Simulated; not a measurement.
Entries from a set of simulations; values are calculated unless marked as measured.

### linear Au chain under tension and compression

The cell holds 1 atom: 1 Au. Cell: a = 7.500 Å, b = 7.500 Å, c = 2.490 Å, α = 90.0°, β = 90.0°, γ = 90.0°. Vacuum lies along a and b. The structure's axis is c.

```
Au
1.0
     7.50000    0.00000    0.00000
     0.00000    7.50000    0.00000
     0.00000    0.00000    2.48995
Au
1
Cartesian
  3.7500 3.7500 0.0000
```

| Quantity | Value |
| --- | --- |
| method | DFT LDA, plane waves, PAW; relaxation of a chain's period (and 1 further level or step) |
| program | unnamed code |
| settings of one run | cutoff 420 eV, 1×1×32 k-mesh, Fermi-Dirac occupations, smearing width 0.05 eV, collinear spin, starting moments 0.5 μB |
| cost | 11 runs, 2.6 min in all on 4 threads of Arm Neoverse V1, shared host (the runs of this entry) |
| notes | Values taken over the cell’s volume include its vacuum. The program’s warnings: seeded moment not kept. Spin-orbit coupling is left out. The conductance goes from 2.99 G₀ at the shortest period to 1.000 G₀ at the longest, as band edges move through the Fermi level. Spin-orbit coupling is left out, which matters for the bands of heavy atoms. The lead’s cell of one atom keeps the chain straight and evenly spaced; a zigzag or dimerised form may lie lower. |
| relaxed cell length | 2.490 Å |
| conductance at period × 0.88 | 2.99 G₀ |
| conductance at period × 1.0 | 2.21 G₀ |
| conductance at period × 1.13 | 1.01 G₀ |
| conductance at period × 1.3 | 1.000 G₀ |
| absolute moment at period × 0.88 | 0 μB |
| absolute moment at period × 1.0 | 0 μB |
| absolute moment at period × 1.3 | 0 μB |
| bond length, measured | 2.5 ± 0.2 Å (as cited by Thijssen et al., Phys. Rev. Lett. (2006), arXiv:cond-mat/0509376) |

Against the measured 2.5 ± 0.2 Å: LDA 2.49 (-0.01). The measured chain is short and under tension between tips, while the computed one is endless and at rest. No moment survives at any length.

[Logs are printed without paths, hosts, clocks, repeated set-up lines and the standing remarks that a program may print on its own settings, such as how far it seeks lower states.]

[Hosts, paths, dates, database ids (printed as entryN), source tags and the programs' standing remarks are cut or masked in the printed files.]
